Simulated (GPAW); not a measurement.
**Optical response of HgTe (Coloradoite)**

Aim: the dielectric function of HgTe (Coloradoite), and the optical constants that follow from it. The cell comes from an older database entry, whose edges can differ from later determinations, mostly by under a per cent.

Main program and level: GPAW 26.7.0; DFT, LDA, plane-wave PAW (GPAW data sets), scalar-relativistic, RPA, optical limit.

The database entry behind the starting cell differs from later determinations by our own check (about 0.5 % short), so it need not match the best structure at ambient conditions.

### Step 1. Set-up

The structure is cubic, space group F-43m (No. 216). The conventional cell has a = 6.429 Å, b = 6.429 Å, c = 6.429 Å, α = 90.00°, β = 90.00°, γ = 90.00°. Hg has 4 Te at 2.78 Å nearest. Nearest to Te lie 4 Hg at 2.78 Å. Farther neighbours and most contacts between anions are not listed.

Coordinates:

```cif
data_structure
_symmetry_space_group_name_H-M 'F-43m'
_symmetry_Int_Tables_number 216
_cell_length_a 6.4290
_cell_length_b 6.4290
_cell_length_c 6.4290
_cell_angle_alpha 90.000
_cell_angle_beta 90.000
_cell_angle_gamma 90.000
_cell_volume 265.72
loop_
_atom_site_label
_atom_site_type_symbol
_atom_site_symmetry_multiplicity
_atom_site_Wyckoff_symbol
_atom_site_fract_x
_atom_site_fract_y
_atom_site_fract_z
_atom_site_occupancy
Hg1 Hg 4 a 0.00000 0.00000 0.00000 1
Te1 Te 4 c 0.25000 0.25000 0.25000 1
```

### Step 2. Ground state

First the ground state: is it a metal or has it a gap?

This step: DFT, LDA, plane-wave PAW (GPAW data sets), scalar-relativistic, ground state (GPAW 26.7.0).

The input, gs.py:

```python
from ase import Atoms
from ase.dft.bandgap import bandgap
from gpaw import GPAW, PW, FermiDirac

atoms = Atoms(['Hg', 'Te'],
              cell=[[0.000000000000, 3.214500000000, 3.214500000000],
                    [3.214500000000, 0.000000000000, 3.214500000000],
                    [3.214500000000, 3.214500000000, 0.000000000000]],
              scaled_positions=[[0.000000000000, 0.000000000000, 0.000000000000],
                                [0.750000000000, 0.750000000000, 0.750000000000]],
              pbc=[True, True, True])
atoms.calc = GPAW(mode=PW(450), xc='LDA', kpts={'size': (6, 6, 6), 'gamma': True},
                  occupations=FermiDirac(0.05), maxiter=150, txt='gs.txt')
print('energy (eV)', atoms.get_potential_energy())
print('Fermi level (eV)', atoms.calc.get_fermi_level())
print('valence electrons', atoms.calc.get_number_of_electrons())
print('gap (eV)', bandgap(atoms.calc, output=None)[0])
print('direct gap (eV)', bandgap(atoms.calc, direct=True, output=None)[0])
atoms.calc.write('gs.gpw')
```

Command:

```bash
> OMP_NUM_THREADS=1 python gs.py
```

Numbers of over 12 decimals in the logs are rounded to 6 here.

What it wrote:

```text
__  _  _
 | _ |_)|_||  |
 |__||  | ||/\| - 26.7.0

Versions:
  Python: 3.12.14
  ASE:    3.29.0
  Numpy:  2.5.5
  Scipy:  1.18.1
  Libxc:  7.0.0

Input parameters:
  mode=PW(ecut=450.000000),
  kpts=MonkhorstPack(size=(6, 6, 6), gamma=True),
  maxiter=150,
  occupations=Occupations(name='fermi-dirac', width=0.05, fixmagmom=False),
  xc=XC(name='LDA')

Diagonalizing LCAO Hamiltonian
Converting LCAO to pw mode

                      Te

       Hg

Atoms  # Å, Bohr magnetons
|   | symbol |        x |        y |        z |    initial magnetic moments |
| 0 |     Hg | 0.000000 | 0.000000 | 0.000000 | ( 0.0000,  0.0000,  0.0000) |
| 1 |     Te | 4.821750 | 4.821750 | 4.821750 | ( 0.0000,  0.0000,  0.0000) |

Unit cell  # Å
| periodic |        x |        y |        z |  lengths |    angles |
|      yes | 0.000000 | 3.214500 | 3.214500 | 4.545989 | 60.000000 |
|      yes | 3.214500 | 0.000000 | 3.214500 | 4.545989 | 60.000000 |
|      yes | 3.214500 | 3.214500 | 0.000000 | 4.545989 | 60.000000 |

Number of symmetries: 24
Symmetry operations  # r_c * U_cc + t_c -> r_c
|    | kind |            matrix            |
|  0 |  E   |  1, 0, 0,  0, 1, 0,  0, 0, 1 |
|  1 |  σ   |  1, 0, 0,  0, 0, 1,  0, 1, 0 |
|  2 |  σ   |  1, 0,-1,  0, 1,-1,  0, 0,-1 |
|  3 |  C3  |  1, 0,-1,  0, 0,-1,  0, 1,-1 |
|  4 |  C3  |  1,-1, 0,  0,-1, 1,  0,-1, 0 |
|  5 |  σ   |  1,-1, 0,  0,-1, 0,  0,-1, 1 |
|  6 |  σ   |  0, 1, 0,  1, 0, 0,  0, 0, 1 |
|  7 |  C3  |  0, 1, 0,  0, 0, 1,  1, 0, 0 |
|  8 |  C2  |  0, 1,-1,  1, 0,-1,  0, 0,-1 |
|  9 |  S4  |  0, 1,-1,  0, 0,-1,  1, 0,-1 |
| 10 |  C3  |  0, 0, 1,  1, 0, 0,  0, 1, 0 |
| 11 |  σ   |  0, 0, 1,  0, 1, 0,  1, 0, 0 |
| 12 |  S4  |  0, 0,-1,  1, 0,-1,  0, 1,-1 |
| 13 |  C3  |  0, 0,-1,  0, 1,-1,  1, 0,-1 |
| 14 |  S4  |  0,-1, 1,  1,-1, 0,  0,-1, 0 |
| 15 |  C2  |  0,-1, 1,  0,-1, 0,  1,-1, 0 |
| 16 |  C3  |  0,-1, 0,  1,-1, 0,  0,-1, 1 |
| 17 |  S4  |  0,-1, 0,  0,-1, 1,  1,-1, 0 |
| 18 |  S4  | -1, 1, 0, -1, 0, 1, -1, 0, 0 |
| 19 |  C3  | -1, 1, 0, -1, 0, 0, -1, 0, 1 |
| 20 |  C3  | -1, 0, 1, -1, 1, 0, -1, 0, 0 |
| 21 |  S4  | -1, 0, 1, -1, 0, 0, -1, 1, 0 |
| 22 |  σ   | -1, 0, 0, -1, 1, 0, -1, 0, 1 |
| 23 |  C2  | -1, 0, 0, -1, 0, 1, -1, 1, 0 |

BZ-sampling:
  Number of BZ points: 216
  Number of IBZ points: 16

  Monkhorst-Pack size: [6, 6, 6]
  Monkhorst-Pack shift: [0.083333, 0.083333, 0.083333]

K-points  # in reciprocal-cell coordinates
|     |                                coordinates |     weight |
|   0 | (  0.00000000,   0.00000000,   0.00000000) | 0.00462963 |
|   1 | (  0.16666667,   0.16666667,   0.00000000) | 0.02777778 |
|   2 | (  0.16666667,   0.16666667,   0.16666667) | 0.03703704 |
|   3 | (  0.33333333,   0.16666667,   0.16666667) | 0.05555556 |
|   4 | (  0.33333333,   0.33333333,  -0.33333333) | 0.05555556 |
|   5 | (  0.33333333,   0.33333333,   0.00000000) | 0.02777778 |
|   6 | (  0.33333333,   0.33333333,   0.16666667) | 0.11111111 |
|   7 | (  0.33333333,   0.33333333,   0.33333333) | 0.03703704 |
|   8 | (  0.50000000,   0.33333333,  -0.33333333) | 0.11111111 |
|   9 | (  0.50000000,   0.33333333,  -0.16666667) | 0.05555556 |
| ... |                                            |            |
|  15 | (  0.50000000,   0.50000000,   0.50000000) | 0.01851852 |

Plane wave coefficients: 1459
Cutoff: 450.000000 eV

Spin-components: 1 (collinear spins)
Bands:           16
Projectors:      11
Spin-degeneracy: 2
Datatype:        complex128

Parallelization:
  kpt:    1
  domain: 1
  band:   1

Density:
  Valence electrons: 24.0
  Components: 1
  Grid points: [24 24 24]
  Charge: 0.0  # |e|

Potential:
  Grid points: [24 24 24]

species:
  Hg:
    name:    Mercury
    id:
    Z:       80.0
    valence: 18
    core:    62
    charge:  0.0  # [|e|]
    compensation charges:
      type: gauss
      rc: 0.41  # [Å]
      lmax: 2
    cutoffs:
      filter: 2.17  # [Å]
      core: 2.06  # [Å]
    projectors
    | kind |    occ | energy [eV] | rcut [Å] |
    |   6s |  2.000 |      -7.094 |    1.307 |
    |   5p |  6.000 |     -66.817 |    1.291 |
    |   6p |  0.000 |      -1.195 |    1.291 |
    |   5d | 10.000 |     -10.099 |    1.302 |
    |    s |        |      20.118 |    1.307 |
    |    d |        |      17.112 |    1.302 |

    Using partial waves for Hg as LCAO basis

  Te:
    name:    Tellurium
    id:
    Z:       52.0
    valence: 6
    core:    46
    charge:  0.0  # [|e|]
    compensation charges:
      type: gauss
      rc: 0.36  # [Å]
      lmax: 2
    cutoffs:
      filter: 2.09  # [Å]
      core: 3.17  # [Å]
    projectors
    | kind |    occ | energy [eV] | rcut [Å] |
    |   5s |  2.000 |     -15.337 |    1.180 |
    |   5p |  4.000 |      -6.113 |    1.196 |
    |    s |        |      11.875 |    1.180 |
    |    p |        |      21.098 |    1.196 |
    |    d |        |       0.000 |    1.238 |

    Using partial waves for Te as LCAO basis

Reference energy: -717502.457223  # eV

eigensolver:
  PPCG
  Converge bands: occupied
  niter=2

density mixing:
  MSR1-Mixer
  Pratt-step length: 0.05
  Maximum mixing coefficient: 0.75
  Old densities: 10
  SVD Regularization: 0.005
  Good broyden scale: 1.0
  Trust region scale: 1.0
  Backstep threshold: 4.0
  History deletion threshold: 6.0
  Fourier metric: weight=20.0, sigma=0.015

occupation numbers:
  Fermi-Dirac:
    width: 0.0500  # eV

poisson solver:
  ecut: 3600.000000  # eV

xc functional:
  name: None

convergence criteria:
- Maximum [total energy] change in last 3 cyles: 0.0005 eV / valence electron
- Maximum integral of absolute [dens]ity change: 0.0001 electrons / valence electron
- Maximum integral of absolute [eigenst]ate change: 4e-08 eV^2 / valence electron
maximum number of iterations: 150

SCF iterations
|iter     |      energy | eigst |  dens |
|iter:   1||   -6.046203 | -0.09 |       |
|iter:   2||   -6.005850 | -2.03 | -1.45 |
|iter:   3||   -5.885931 | -1.88 | -1.49 |
|iter:   4||   -5.889998 | -2.78 | -1.88 |
|iter:   5||   -5.893914c| -3.26 | -2.21 |
|iter:   6||   -5.894068c| -4.77 | -3.32 |
|iter:   7||   -5.894084c| -5.39 | -3.72 |
|iter:   8||   -5.894084c| -6.80 | -4.38c|
|iter:   9||   -5.894084c| -7.62c| -5.00c|

Converged in 9 steps
SCF loop duration: 7.222 s (0.802 s/step)
Energy contributions relative to reference atoms: (reference = -717502.457223)

Energy contributions:
  Kinetic:          28.970757
  Coulomb:         -23.971323
  Zero:             -2.096661
  External:          0.000000
  Xc:               -8.796385
  Entropy:          -0.000946
  Spinorbit:         0.000000
  ----------------------------
  Free energy:      -5.894557
  Extrapolated:     -5.894084

dipole moment: (-17.605939, -17.605939, -17.605939)  # |e|*Ang

Fermi level: 4.408
Eigenvalues  # (at kpt = [0.000, 0.000, 0.000])
| band index |      eig [eV] | occ [0-2] |
|          0 |       -59.185 |     2.000 |
|        ... |               |           |
|          5 |        -3.173 |     2.000 |
|          6 |        -3.173 |     2.000 |
|          7 |        -2.641 |     2.000 |
|          8 |        -2.641 |     2.000 |
|          9 |         3.597 |     2.000 |
|         10 |         4.372 |     1.346 |
|         11 |         4.372 |     1.346 |
|         12 |         4.372 |     1.346 |
|         13 |         8.546 |     0.000 |
|         14 |         8.546 |     0.000 |
|         15 |         8.546 |     0.000 |

No gap
No difference between direct/indirect transitions

--- standard output ---
energy (eV) -5.894084
Fermi level (eV) 4.408099
valence electrons 24.0
gap (eV) 0.0
direct gap (eV) 0.0
```

Wall time 8.6 s (1 thread of Arm Neoverse V1, shared host); peak memory 0.16 GiB.

Read-outs, printed or worked out from the files:

| Quantity | Value |
| --- | --- |
| energy | -5.894 eV |
| Fermi energy | 4.408 eV |
| electrons | 24 |

There are states at the Fermi level within the smearing, so the occupations stay smeared and the carriers get a Drude term.

### Step 3. Bands for the response

At the fixed density, many empty bands are solved on the mesh of the response, since the spectrum sums over them.

This step: DFT, LDA, plane-wave PAW (GPAW data sets), scalar-relativistic, bands at fixed density (GPAW 26.7.0).

The input, nscf.py:

```python
from ase.dft.bandgap import bandgap
from gpaw import GPAW, FermiDirac

calc = GPAW('gs.gpw').fixed_density(kpts={'size': (16, 16, 16), 'gamma': True}, nbands=51, convergence={'bands': 45},
                                    occupations=FermiDirac(0.05), txt='nscf.txt')
print('gap (eV)', bandgap(calc, output=None)[0])
print('direct gap (eV)', bandgap(calc, direct=True, output=None)[0])
print('top band over the Fermi level (eV)', min(calc.get_eigenvalues(kpt=k)[44] for k in range(len(calc.get_ibz_k_points()))) - calc.get_fermi_level())
calc.write('full.gpw', mode='all')
```

Command:

```bash
> OMP_NUM_THREADS=1 python nscf.py
```

What it wrote:

```text
Diagonalizing LCAO Hamiltonian
Converting LCAO to pw mode
convergence criteria:
- Maximum integral of absolute [eigenst]ate change: 4e-08 eV^2 / valence electron
maximum number of iterations: 150

SCF iterations
|iter     |      energy | eigst |  dens |
|iter:   1||             | +3.57 |       |
|iter:   2||             | +2.22 |       |
|iter:   3||             | +1.24 |       |
|iter:   4||             | +0.11 |       |
|iter:   5||             | -0.85 |       |
|iter:   6||             | -1.75 |       |
|iter:   7||             | -2.57 |       |
|iter:   8||             | -3.48 |       |
|iter:   9||             | -4.34 |       |
|iter:  10||             | -5.26 |       |
|iter:  11||             | -6.12 |       |
|iter:  12||             | -6.92 |       |
|iter:  13||             | -7.47c|       |
SCF steps: 13
  __  _  _
 | _ |_)|_||  |
 |__||  | ||/\| - 26.7.0

Versions:
  Python: 3.12.14
  ASE:    3.29.0
  Numpy:  2.5.5
  Scipy:  1.18.1
  Libxc:  7.0.0

Input parameters:
  mode=PW(ecut=450.000000),
  convergence={'bands': 45},
  gpts=array([24, 24, 24]),
  kpts=MonkhorstPack(size=(16, 16, 16), gamma=True),
  maxiter=150,
  nbands=51,
  occupations=Occupations(name='fermi-dirac', width=0.05, fixmagmom=False),
  parallel={},
  xc=XC(name='LDA')

--- standard output ---
gap (eV) 0.0
direct gap (eV) 0.0
top band over the Fermi level (eV) 29.694808
```

Wall time 4.7 min (1 thread); peak memory 0.38 GiB.

(Part 1 of 2 ends here.)

[Machine, clock and banner lines and Python warnings are left out of the logs.]

[Logs are printed without paths, hosts, clocks, repeated set-up lines and the standing remarks that a program may print on its own settings, such as how far it seeks lower states.]

[Hosts, paths, dates, database ids (printed as entryN), source tags and the programs' standing remarks are cut or masked in the printed files.]
